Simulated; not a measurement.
# H_i (antibonding, by P) (+1) in a 54-atom cell of BP (F-43m)

Aim: the structure, spin and electronic states of H_i (antibonding, by P) in BP (F-43m) with charge +1. The model is a cell of 54 host atoms with 1 H put in.

Calculated with an electronic-structure code; plane-wave PAW DFT, r2SCAN; relaxation and single points of a defect supercell at fixed charge in a uniform background.

## Step 1: The starting structure

The cell holds 55 atoms: 27 B, 27 P and 1 H. Cell: a = 9.912 Å, b = 9.912 Å, c = 9.912 Å, α = 60.0°, β = 60.0°, γ = 60.0°. It derives from BP (space group F-43m). Nearest the centre at fractional (0.189, 0.523, 0.523): H55 at 0.00 Å, P10 at 1.47 Å, B17 at 2.07 Å, B29 at 2.07 Å, B33 at 2.07 Å, P46 at 2.27 Å, P8 at 2.27 Å, P4 at 2.27 Å. The cell carries charge +1.

Coordinates:

```xyz
55
Lattice="0.0000 7.0087 7.0087 7.0087 0.0000 7.0087 7.0087 7.0087 0.0000" Properties=species:S:1:pos:R:3 pbc="T T T"
B     0.0000    0.0000    0.0000
P     3.5043    3.5043    3.5043
B     2.3362    2.3362    0.0000
P     5.8406    5.8406    3.5043
B     4.6725    4.6725    0.0000
P     8.1768    8.1768    3.5043
B     2.3362    0.0000    2.3362
P     5.8406    3.5043    5.8406
B     4.6725    2.3362    2.3362
P     8.1768    5.8406    5.8406
B     7.0087    4.6725    2.3362
P    10.5130    8.1768    5.8406
B     4.6725    0.0000    4.6725
P     8.1768    3.5043    8.1768
B     7.0087    2.3362    4.6725
P    10.5130    5.8406    8.1768
B     9.3449    4.6725    4.6725
P    12.8493    8.1768    8.1768
B     0.0000    2.3362    2.3362
P     3.5043    5.8406    5.8406
B     2.3362    4.6725    2.3362
P     5.8406    8.1768    5.8406
B     4.6725    7.0087    2.3362
P     8.1768   10.5130    5.8406
B     2.3362    2.3362    4.6725
P     5.8406    5.8406    8.1768
B     4.6725    4.6725    4.6725
P     8.1768    8.1768    8.1768
B     7.0087    7.0087    4.6725
P    10.5130   10.5130    8.1768
B     4.6725    2.3362    7.0087
P     8.1768    5.8406   10.5130
B     7.0087    4.6725    7.0087
P    10.5130    8.1768   10.5130
B     9.3449    7.0087    7.0087
P    12.8493   10.5130   10.5130
B     0.0000    4.6725    4.6725
P     3.5043    8.1768    8.1768
B     2.3362    7.0087    4.6725
P     5.8406   10.5130    8.1768
B     4.6725    9.3449    4.6725
P     8.1768   12.8493    8.1768
B     2.3362    4.6725    7.0087
P     5.8406    8.1768   10.5130
B     4.6725    7.0087    7.0087
P     8.1768   10.5130   10.5130
B     7.0087    9.3449    7.0087
P    10.5130   12.8493   10.5130
B     4.6725    4.6725    9.3449
P     8.1768    8.1768   12.8493
B     7.0087    7.0087    9.3449
P    10.5130   10.5130   12.8493
B     9.3449    9.3449    9.3449
P    12.8493   12.8493   12.8493
H     7.3256    4.9894    4.9894
```

The host's dielectric constants go in as inputs: 9.31 for the electrons alone, 9.42 with the ions, computed on the host (DFPT, PBEsol, on the r2SCAN cell), and a cell off the functional's own equilibrium shifts the ionic part.

The relaxed host is scaled by +3.0 % along all axes; the dielectric constants are those of the unstrained host.

The cell's shortest repeat is 9.9 Å.

The total moment is held at 2 μB.

## Step 2: Relaxing the atoms, r2SCAN

Each atom starts 0.05 Å or so off its site in a random direction: a symmetric start keeps its symmetry, and would miss off-centre moves and Jahn–Teller distortions. Forces are taken on a 2×2×2 shifted mesh. The cell holds 1 electron fewer than the neutral one, with a uniform background that keeps it neutral on the whole. The moment is locked at 2 μB to get this spin state; other moments, where tried, are runs of their own.

File qp1_M2.relax/input.yaml:

```yaml
crystal:
  lattice:
    - [0.0, 2.33623097, 2.33623097]
    - [2.33623097, 0.0, 2.33623097]
    - [2.33623097, 2.33623097, 0.0]
  atoms:
    - { symbol: B, position: [0.0, 0.0, 0.0] }
    - { symbol: P, position: [0.75, 0.75, 0.75] }
  supercell: [3, 3, 3]
  defects:
    - { interstitial: { symbol: H, position: [0.189277, 0.522611, 0.522611] } }
total_charge: 1
basis:
  ecutwfc: 500
  xc_grid: 2
hamiltonian:
  xc: r2scan
  pseudopotentials: { kind: paw, paw: { folder: soft_1 } }
kpoints:
  mp_grid: { grid: [2, 2, 2], shift: [0.5, 0.5, 0.5] }
magnetization:
  spin_polarized: true
  initial_magnetization: 2
  spin_locking: { lock_magnetization: hard }
scf:
  occupations: { method: fixed }
  max_iter: 80
output:
  forces: true
  charged_corrections: { epsilon: 9.31, static_epsilon: 9.42 }
relax:
  f_tol: 0.02
  max_steps: 80
  random_displacement: { amplitude: 0.05, seed: 3118 }
checkpoint:
  write: "../qp1_M2.relax.run"
  compress: false
  write_wavefunctions: true
  write_every: 100000
```

Command:

```
> dft run input.yaml --threads 4 --pin off --max-ram 7536MiB --backend cpu --events-out ev --progress --plain --runs-dir out
```

Numbers of over 12 decimals in the logs are rounded to 6 here.

The log of the run:

```text
[... repeated set-up lines and file paths are left out, and long positions are rounded to six places ...]
Warning: This run holds its total moment fixed (magnetization.spin_locking.lock_magnetization: hard) and mixes its density by anderson or broyden (scf.mixing.algorithm, typed or taken by auto). [...]
Engine: dft, x86_64-unknown-linux-gnu
Pseudopotentials: kind: paw
Pseudopotential: B, paw, valence charge 3, recommended cutoff 500 eV (meta_gga), soft_1/B.paw
Pseudopotential: P, paw, valence charge 5, recommended cutoff 500 eV (meta_gga), soft_1/P.paw
Pseudopotential: H, paw, valence charge 1, recommended cutoff 500 eV (meta_gga), soft_1/H.paw
Functional definition: r2SCAN
  parameter k0 = 0.174
  parameter k1 = 0.065
  parameter a1 = 4.9479
  exchange = r2scan_x(k0 = k0, k1 = k1, a1 = a1)
  correlation = r2scan_c
Crystal: 55 atoms, lattice volume = 688.559 Å³
Basis set: ecut = 500 eV, 17477 PW (Γ), exchange–correlation on 150×150×150 points (8 copies of the dense FFT grid, shifted against one another)
Bands: 164, of which v1, the nominal top of the filled ones, is band 108 counted from 1 (107 counted from 0)
Symmetry: 1 space group operations
k-points: 4 of 8 (time reversal used)
Non-local potential: B, projectors of the file, l = 0: 2, l = 1: 2, l = 2: 1
Non-local potential: P, projectors of the file, l = 0: 2, l = 1: 2, l = 2: 1
Non-local potential: H, projectors of the file, l = 0: 2, l = 1: 1
PAW form: soft (Blöchl's): semilocal exchange-correlation on the pseudo side does not see the compensation charge
PAW frozen core: B, regenerated for the run's functional (the file was generated under x = pbe(κ = 0.804, μ = 0.219515), c = pbe(β = 0.066725))
PAW frozen core: P, regenerated for the run's functional (the file was generated under x = pbe(κ = 0.804, μ = 0.219515), c = pbe(β = 0.066725))
PAW one-centre angular grid: B, 302 points (default); XC on 223 of its mesh's 2233 points in the sphere
PAW one-centre angular grid: P, 302 points (default); XC on 160 Gauss nodes
PAW one-centre angular grid: H, 302 points (default); XC on 160 Gauss nodes
Initial density: superposition of atomic densities (chi_scale 0.1, normalization cell)
Starting moments: Σ|m| = 2 μB on 55 of 55 sites
Initial wavefunctions: pseudopotential atomic-orbital guess
Functional: x = r2scan, c = r2scan; τ floored in thin density (d = 2e-4 eV/Å³)
SCF iter   1: F=—  HF=-24774.437576 eV  |F-HF|=—  |Δ(HF+E_count)|=         —  Δρ=3.73e-2 (↑3.73e-2 ↓3.60e-2)  dr2=3.89e1  dr2_τ=1.07e0  dr2_m=8.64e-2  M=2.000 μB ∫|m|=2.000 μB  β_m=1.20  ethr=3.10e-3  ⟨swp⟩=5.4  Hψ=4802  notcnv=0  defer=414
preconditioner: auto → Resta (q_TF=auto, 2.249 Å⁻¹)  ε∞=4.5  [insulator: Δε(μ)=0.151 eV  Ē_g=11.149 eV  n_scr=136 (ndim 8)  ℏωp=20.8 eV  f_vac=0.000  ε∞_Penn≈4.5]
spin=Collinear: Resta preconditioning applied to the charge; magnetization (m = ρ↑ − ρ↓) channel mixes plain (no charge-response kernel on spin).
SCF iter   2: F=—  HF=-24769.592005 eV  |F-HF|=—  |Δ(HF+E_count)|=    4.85e0  Δρ=2.56e-2 (↑2.56e-2 ↓2.53e-2)  dr2=1.76e1  dr2_τ=3.63e-2  dr2_m=4.04e-3  M=2.000 μB ∫|m|=2.080 μB  β_m=1.20  ethr=3.10e-3  ⟨swp⟩=2.5  Hψ=2085  notcnv=0  defer=416  κ⁻¹=1.0e0(r=1)
SCF iter   3: F=—  HF=-24767.498010 eV  |F-HF|=—  |Δ(HF+E_count)|=    2.09e0  Δρ=9.64e-3 (↑9.40e-3 ↓9.64e-3)  dr2=2.25e0  dr2_τ=7.91e-3  dr2_m=3.38e-3  M=2.000 μB ∫|m|=2.181 μB  β_m=1.20  ethr=3.10e-3  ⟨swp⟩=2.5  Hψ=1828  notcnv=0  defer=416  κ⁻¹=6.4e-2(r=2)
SCF iter   4: F=—  HF=-24767.494289 eV  |F-HF|=—  |Δ(HF+E_count)|=   3.72e-3  Δρ=4.55e-3 (↑4.55e-3 ↓4.55e-3)  dr2=6.06e-1  dr2_τ=1.49e-3  dr2_m=5.76e-4  M=2.000 μB ∫|m|=2.130 μB  β_m=1.20  ethr=1.04e-3  ⟨swp⟩=3.4  Hψ=1629  notcnv=0  defer=430  κ⁻¹=9.1e-3(r=3)
SCF iter   5: F=—  HF=-24767.468335 eV  |F-HF|=—  |Δ(HF+E_count)|=   2.60e-2  Δρ=1.02e-3 (↑9.88e-4 ↓1.02e-3)  dr2=1.40e-2  dr2_τ=3.41e-4  dr2_m=1.59e-3  M=2.000 μB ∫|m|=2.083 μB  β_m=1.20  ethr=2.81e-4  ⟨swp⟩=2.5  Hψ=1680  notcnv=0  defer=432  κ⁻¹=2.4e-4(r=4)
SCF iter   6: F=—  HF=-24767.478491 eV  |F-HF|=—  |Δ(HF+E_count)|=   1.02e-2  Δρ=6.28e-4 (↑6.28e-4 ↓5.95e-4)  dr2=4.99e-3  dr2_τ=1.32e-4  dr2_m=7.85e-5  M=2.000 μB ∫|m|=2.112 μB  β_m=1.20  ethr=6.50e-6  ⟨swp⟩=3.5  Hψ=2043  notcnv=0  defer=432  κ⁻¹=1.2e-4(r=5)
SCF iter   7: F=—  HF=-24767.480427 eV  |F-HF|=—  |Δ(HF+E_count)|=   1.94e-3  Δρ=3.53e-4 (↑3.53e-4 ↓3.48e-4)  dr2=1.56e-3  dr2_τ=3.88e-5  dr2_m=4.20e-5  M=2.000 μB ∫|m|=2.114 μB  β_m=1.20  ethr=2.31e-6  ⟨swp⟩=2.5  Hψ=1566  notcnv=0  defer=432  κ⁻¹=4.6e-5(r=6)
SCF iter   8: F=—  HF=-24767.481812 eV  |F-HF|=—  |Δ(HF+E_count)|=   1.38e-3  Δρ=6.45e-5 (↑5.23e-5 ↓6.45e-5)  dr2=8.31e-5  dr2_τ=6.23e-7  dr2_m=2.96e-6  M=2.000 μB ∫|m|=2.110 μB  β_m=1.20  ethr=7.23e-7  ⟨swp⟩=3.0  Hψ=1812  notcnv=0  defer=432  κ⁻¹=2.7e-6(r=7)
SCF iter   9: F=—  HF=-24767.481835 eV  |F-HF|=—  |Δ(HF+E_count)|=   2.34e-5  Δρ=2.47e-5 (↑2.47e-5 ↓2.28e-5)  dr2=1.37e-5  dr2_τ=3.30e-7  dr2_m=2.25e-7  M=2.000 μB ∫|m|=2.109 μB  β_m=1.20  ethr=3.85e-8  ⟨swp⟩=2.0  Hψ=1788  notcnv=0  defer=432  κ⁻¹=1.1e-6(r=8)
SCF iter  10: F=—  HF=-24767.481832 eV  |F-HF|=—  |Δ(HF+E_count)|=   3.44e-6  Δρ=9.71e-6 (↑9.33e-6 ↓9.71e-6)  dr2=1.34e-6  dr2_τ=1.37e-7  dr2_m=9.07e-8  M=2.000 μB ∫|m|=2.109 μB  β_m=1.20  ethr=4.63e-9  ⟨swp⟩=4.0  Hψ=3532  notcnv=0  κ⁻¹=1.7e-7(r=8)
SCF iter  11: F=-24767.481830 eV  HF=-24767.481830 eV  |F-HF|=4.75e-7  |Δ(HF+E_count)|=   1.46e-6  Δρ=5.06e-6 (↑5.06e-6 ↓4.78e-6)  dr2=3.51e-7  dr2_τ=4.15e-8  dr2_m=7.58e-9  M=2.000 μB ∫|m|=2.109 μB  ethr=6.21e-10  ⟨swp⟩=3.0  Hψ=3071  notcnv=0
SCF 1 converged in 11 iterations: F = -24767.481830 eV  dr2 = 3.51e-7
  greatest PAW one-centre occupation: 0.764 electrons in one spin orbital (limit 2), on the P atom at site 3 (counted from 0), in its partial waves of l = 0
relax step   1: F+E_penalty+E_count = -24767.48182959 eV  Δ(F+E_penalty+E_count) = +0.000e0 eV  max|allowed force component| = 1.295e0 eV/Å  Δτ_max = 0.0000 Å  (11 SCF iters, dr2 threshold 1.00e-5 eV, accepted)
[... the SCF cycles and remarks between the steps are left out from here to the last step ...]
relax step   2: F+E_penalty+E_count = -24768.52222085 eV  Δ(F+E_penalty+E_count) = -1.040e0 eV  max|allowed force component| = 7.993e-1 eV/Å  Δτ_max = 0.1393 Å  (7 SCF iters, dr2 threshold 1.00e-4 eV, accepted)
relax step   3: F+E_penalty+E_count = -24768.91158567 eV  Δ(F+E_penalty+E_count) = -3.894e-1 eV  max|allowed force component| = 1.222e-1 eV/Å  Δτ_max = 0.1039 Å  (7 SCF iters, dr2 threshold 3.99e-5 eV, accepted)
[...]
SCF iter   3: F=—  HF=-24768.920652 eV  |F-HF|=—  |Δ(HF+E_count)|=   5.66e-5  Δρ=9.16e-5 (↑8.85e-5 ↓9.16e-5)  dr2=1.55e-4  dr2_τ=2.95e-7  dr2_m=4.73e-7  M=2.000 μB ∫|m|=2.137 μB  β_m=1.20  ethr=1.69e-7  ⟨swp⟩=2.4  Hψ=1719  notcnv=0  defer=412  κ⁻¹=1.2e-1(r=2)
SCF iter   4: F=—  HF=-24768.920705 eV  |F-HF|=—  |Δ(HF+E_count)|=   5.28e-5  Δρ=3.10e-5 (↑1.98e-5 ↓3.10e-5)  dr2=1.07e-5  dr2_τ=6.16e-8  dr2_m=9.72e-7  M=2.000 μB ∫|m|=2.137 μB  β_m=1.20  ethr=7.19e-8  ⟨swp⟩=2.5  Hψ=1804  notcnv=0  defer=409  κ⁻¹=1.8e-2(r=3)
SCF iter   5: F=—  HF=-24768.920489 eV  |F-HF|=—  |Δ(HF+E_count)|=   2.15e-4  Δρ=1.19e-5 (↑1.00e-5 ↓1.19e-5)  dr2=3.09e-6  dr2_τ=9.04e-9  dr2_m=4.97e-8  M=2.000 μB ∫|m|=2.137 μB  β_m=1.20  ethr=4.95e-9  ⟨swp⟩=2.6  Hψ=1846  notcnv=0  defer=408  κ⁻¹=4.1e-3(r=4)
SCF iter   6: F=—  HF=-24768.920490 eV  |F-HF|=—  |Δ(HF+E_count)|=   1.26e-6  Δρ=5.19e-6 (↑5.19e-6 ↓4.09e-6)  dr2=4.87e-7  dr2_τ=3.09e-9  dr2_m=1.52e-8  M=2.000 μB ∫|m|=2.137 μB  β_m=1.20  ethr=1.43e-9  ⟨swp⟩=2.5  Hψ=1795  notcnv=0  defer=408  κ⁻¹=9.3e-4(r=5)
SCF iter   7: F=—  HF=-24768.920491 eV  |F-HF|=—  |Δ(HF+E_count)|=   1.97e-7  Δρ=1.98e-6 (↑1.98e-6 ↓1.96e-6)  dr2=7.98e-8  dr2_τ=4.64e-10  dr2_m=2.14e-9  M=2.000 μB ∫|m|=2.137 μB  β_m=1.20  ethr=4.63e-11  ⟨swp⟩=3.4  Hψ=4291  notcnv=0  κ⁻¹=9.6e-5(r=6)
SCF iter   8: F=-24768.920491 eV  HF=-24768.920491 eV  |F-HF|=1.36e-8  |Δ(HF+E_count)|=   6.16e-8  Δρ=9.11e-7 (↑8.63e-7 ↓9.11e-7)  dr2=1.30e-8  dr2_τ=1.17e-10  dr2_m=4.59e-10  M=2.000 μB ∫|m|=2.137 μB  ethr=3.69e-11  ⟨swp⟩=4.5  Hψ=3635  notcnv=0
SCF 12 converged in 8 iterations: F = -24768.920491 eV  dr2 = 1.30e-8
relax step  12: F+E_penalty+E_count = -24768.92049071 eV  Δ(F+E_penalty+E_count) = -5.168e-5 eV  max|allowed force component| = 4.374e-3 eV/Å  Δτ_max = 0.0207 Å  (8 SCF iters, accepted)
NSCF: frozen V_eff on 4 k-points
the band table was solved once a step of the walk had ended and its energy, with any forces and stress, was formed, with the checks that follow a solve (8002 applications of the Hamiltonian). They found nothing against the state; [...]
iter 1 solved again at ethr=6.01e-12 eV; its pass at ethr=3.10e-3 eV (dr2=1.30e-8 eV) is discarded
SCF iter   1: F=—  HF=-24768.920491 eV  |F-HF|=—  |Δ(HF+E_count)|=         —  Δρ=9.09e-7 (↑8.63e-7 ↓9.09e-7)  dr2=1.30e-8  dr2_τ=1.17e-10  dr2_m=4.57e-10  M=2.000 μB ∫|m|=2.137 μB  β_m=1.20  ethr=6.01e-12  ⟨swp⟩=1.0  Hψ=3656  notcnv=0
SCF iter   2: F=-24768.920491 eV  HF=-24768.920491 eV  |F-HF|=8.28e-9  |Δ(HF+E_count)|=   8.45e-9  Δρ=6.49e-7 (↑6.31e-7 ↓6.49e-7)  dr2=6.81e-9  dr2_τ=5.47e-11  dr2_m=3.42e-11  M=2.000 μB ∫|m|=2.137 μB  ethr=6.01e-12  ⟨swp⟩=3.4  Hψ=2747  notcnv=0
SCF 13 converged in 2 iterations: F = -24768.920491 eV  dr2 = 6.81e-9
NSCF: frozen V_eff on 4 k-points
the band table was solved once a step of the walk had ended and its energy, with any forces and stress, was formed, with the checks that follow a solve (4970 applications of the Hamiltonian). They found nothing against the state; [...]
SCF converged after 2 iterations
Stability not checked: this state was not tested for a lower state beside it, because the mixer in use, unlike msr1, does not test its closes by its own steps (another_mixer; see scf.mixing.algorithm and scf.lower_state_search)
Magnetization: 2.0000 μB (109.0000 up, 107.0000 down)
Absolute magnetization: 2.1387 μB (∫|ρ↑−ρ↓|, with the PAW one-centre terms)
Spin contamination: 0.0086 ħ² per cell (⟨S²⟩ above its minimum at these occupations)
Per-site moments (μB) at R_I (Å): [(0.013819, 0.830903), (0.010314, 0.829113), (0.014343, 0.831379), [... 52 left out ...]
Free energy (F): -24768.920491 eV
Harris-Foulkes:  -24768.920491 eV  (|F-HF|=8.28e-9)
Internal energy: -24768.920491 eV  (E = F + TS)
E sigma→0 (E₀):  -24768.920491 eV
Fermi energy:    7.890652 (↑ 7.845037, ↓ 7.890652) eV
--- Per-component energies (eV) ---
  E_band       = 333.301554
  E_kinetic    = 3137.065259
  E_local      = -1794.390690  (includes V_loc(G=0)·N_el)
  E_nonlocal   = 1039.924263
  E_hartree    = 487.003802
  E_xc         = -2698.026466
  E_vxc        = -2883.648224  (∫ρ·V_xc dr)
  E_paw        = -17425.950045  (= ΣΔE_a)
  E_vpaw       = -270.964678  (= ΣTr[D̂ρ^β])
  E_aug_tail   = -0.000060  (compensation charges beyond the density's cutoff)
  E_vtau       = 131.308022  (kinetic-family band-sum trace: ∫τ·v_τ [+ j·A + Jᵃ·Aᵃ] dr)
  E_ewald      = -7511.595874
  E_core_change = -2.950681  (= ΣΔE_core)
  E_smearing   = -0.000000  (= −TS)
  E_closure    = 0.000000  (closes the sum)
  E_deformation_potential = 14.912812  (in the stress; not in F)
  Σ components = -24768.920491   (vs F -24768.920491, Δ=0.00e0)
--- Forces (eV/Å), atoms counted from 1 ---
  atom   1  B     -0.00072017     0.00012819     0.00148306
  atom   2  P      0.00189182     0.00175323    -0.00115503
  [... 1 atom left out ...]
  atom   4  P     -0.00221172     0.00247495    -0.00238665
  [... 3 atoms left out ...]
  atom   8  P     -0.00003435    -0.00039939     0.00046893
  [... 1 atom left out ...]
  atom  10  P      0.00041328    -0.00347691    -0.00219644
  atom  11  B      0.00097267     0.00023511    -0.00076255
  [... 3 atoms left out ...]
  atom  15  B      0.00049575     0.00039104     0.00135513
  [... 1 atom left out ...]
  atom  17  B      0.00029802    -0.00167434     0.00103772
  [... 11 atoms left out ...]
  atom  29  B     -0.00075237     0.00103983     0.00034348
  [... 3 atoms left out ...]
  atom  33  B     -0.00030273    -0.00041970     0.00108585
  [... 12 atoms left out ...]
  atom  46  P      0.00151074     0.00040541     0.00052236
  [... 8 atoms left out ...]
  atom  55  H     -0.00146106    -0.00240155    -0.00217144
  max |Σ_I F_I| component: 4.30e-3 eV/Å
--- Charged-cell corrections in eV (Makov–Payne, q = +1.000 e, ε = 9.420) ---
  F (periodic)     = -24768.920491  (uncorrected; the corrections below are reported, never added to it)
  E_corr1          = +0.249994  (monopole, q²α_M/2εL)
  F Makov-Payne    = -24768.670496  (F + E_corr1; no measured alignment; for a localised charge, not one spread in a band: unchecked)
  no potential alignment in this run, which stands beside a crystal: run the host's input off dft write-host-input, and read the two finished runs by dft place-levels (neither reads a slab, a wire or a sheet, whose cell leaves a vacuum)
--- Band table (eV; the first three rows and the last of 8) ---
  k-point 0 ↑: bands = ["-7.3676", "-6.4187", "-5.9140", "-5.7571", [... 156 left out ...] "14.2995", "14.3060", "14.7889", "15.1179"]
  k-point 1 ↑: bands = ["-7.0544", "-6.7231", "-6.3967", "-6.1182", [... 156 left out ...] "14.2214", "14.3065", "14.3176", "14.3581"]
  [... further k-points left out ...]
--- Relaxed structure (12 steps of the walk, 11 accepted, 0 SCFs on fresh bases) ---
  F+E_penalty+E_count = -24768.92049071 eV   max|allowed force component| = 4.374e-3 eV/Å
  atoms:
    - { symbol: B, position: [0.000403, -0.000519, 0.000143] }
    - { symbol: P, position: [0.251326, 0.249613, 0.250127] }
    [... 1 atom left out ...]
    - { symbol: P, position: [0.251438, 0.249081, 0.583805] }
    [... 3 atoms left out ...]
    - { symbol: P, position: [0.251461, 0.583295, 0.249540] }
    [... 1 atom left out ...]
    - { symbol: P, position: [0.250208, 0.582025, 0.582562] }
    - { symbol: B, position: [-0.000495, 0.331908, 0.667924] }
    [... 3 atoms left out ...]
    - { symbol: B, position: [-0.000487, 0.667263, 0.332564] }
    [... 1 atom left out ...]
    - { symbol: B, position: [-0.002609, 0.668236, 0.668905] }
    [... 11 atoms left out ...]
    - { symbol: B, position: [0.335750, 0.329914, 0.668766] }
    [... 3 atoms left out ...]
    - { symbol: B, position: [0.335728, 0.668091, 0.330582] }
    [... 12 atoms left out ...]
    - { symbol: P, position: [0.917365, 0.583236, 0.583765] }
    [... 8 atoms left out ...]
    - { symbol: H, position: [0.173258, 0.507242, 0.508273] }
```

The job ended after 4.3 min (4 threads of Intel Xeon 6975P-C (Granite Rapids), shared host; peak memory 3.9 GiB).

Relaxation path:

```csv
step,energy less that of the first step (eV),largest force component (eV/Å)
1,0.0000,1.2948
2,-1.0404,0.7993
3,-1.4298,0.1222
4,-1.0741,0.6826
5,-1.4366,0.0726
6,-1.4373,0.0414
7,-1.4380,0.0424
8,-1.4385,0.0156
9,-1.4385,0.0156
10,-1.4386,0.0042
11,-1.4386,0.0028
12,-1.4387,0.0044
```

Relaxation step 4 was tried and not accepted.

The atoms that moved most (Å, from the sites as typed, ahead of the random displacement, the mean shift of all atoms taken out):

| atom | dx | dy | dz | length |
| --- | --- | --- | --- | --- |
| H55 | -0.203 | -0.215 | -0.218 | 0.368 |
| B17 | 0.032 | -0.005 | -0.006 | 0.033 |
| B29 | -0.004 | 0.029 | -0.005 | 0.030 |
| B33 | -0.004 | -0.005 | 0.028 | 0.029 |
| P26 | 0.003 | 0.008 | 0.013 | 0.016 |
| P22 | 0.003 | 0.013 | 0.009 | 0.016 |
| P14 | 0.006 | 0.005 | 0.013 | 0.016 |
| P6 | 0.006 | 0.013 | 0.006 | 0.015 |

The largest force component ends at 0.0044 eV/Å, within the tolerance of 0.02 eV/Å. The energy fell by 1.44 eV, counted from the randomly displaced start.

Neighbours of H55 at the end:

```
atom  distance (Å)
 P10         1.829
 P46         2.077
  P4         2.095
  P8         2.100
 B17         2.259
 B29         2.269
 B33         2.272
 B11         2.451
 B15         2.454
 B27         2.463
```

(Part 1 of 2 ends here.)

[Logs are printed without paths, hosts, clocks, repeated set-up lines and the standing remarks that a program may print on its own settings, such as how far it seeks lower states.]

[Hosts, paths, dates, database ids (printed as entryN), source tags and the programs' standing remarks are cut or masked in the printed files.]

[A defect's name tells the site on which it was built; relaxed atoms can leave that site.]

[For some hosts the program warned that the k-mesh of the response run may be too coarse for force constants and the static dielectric constant; such warnings are not shown here.]
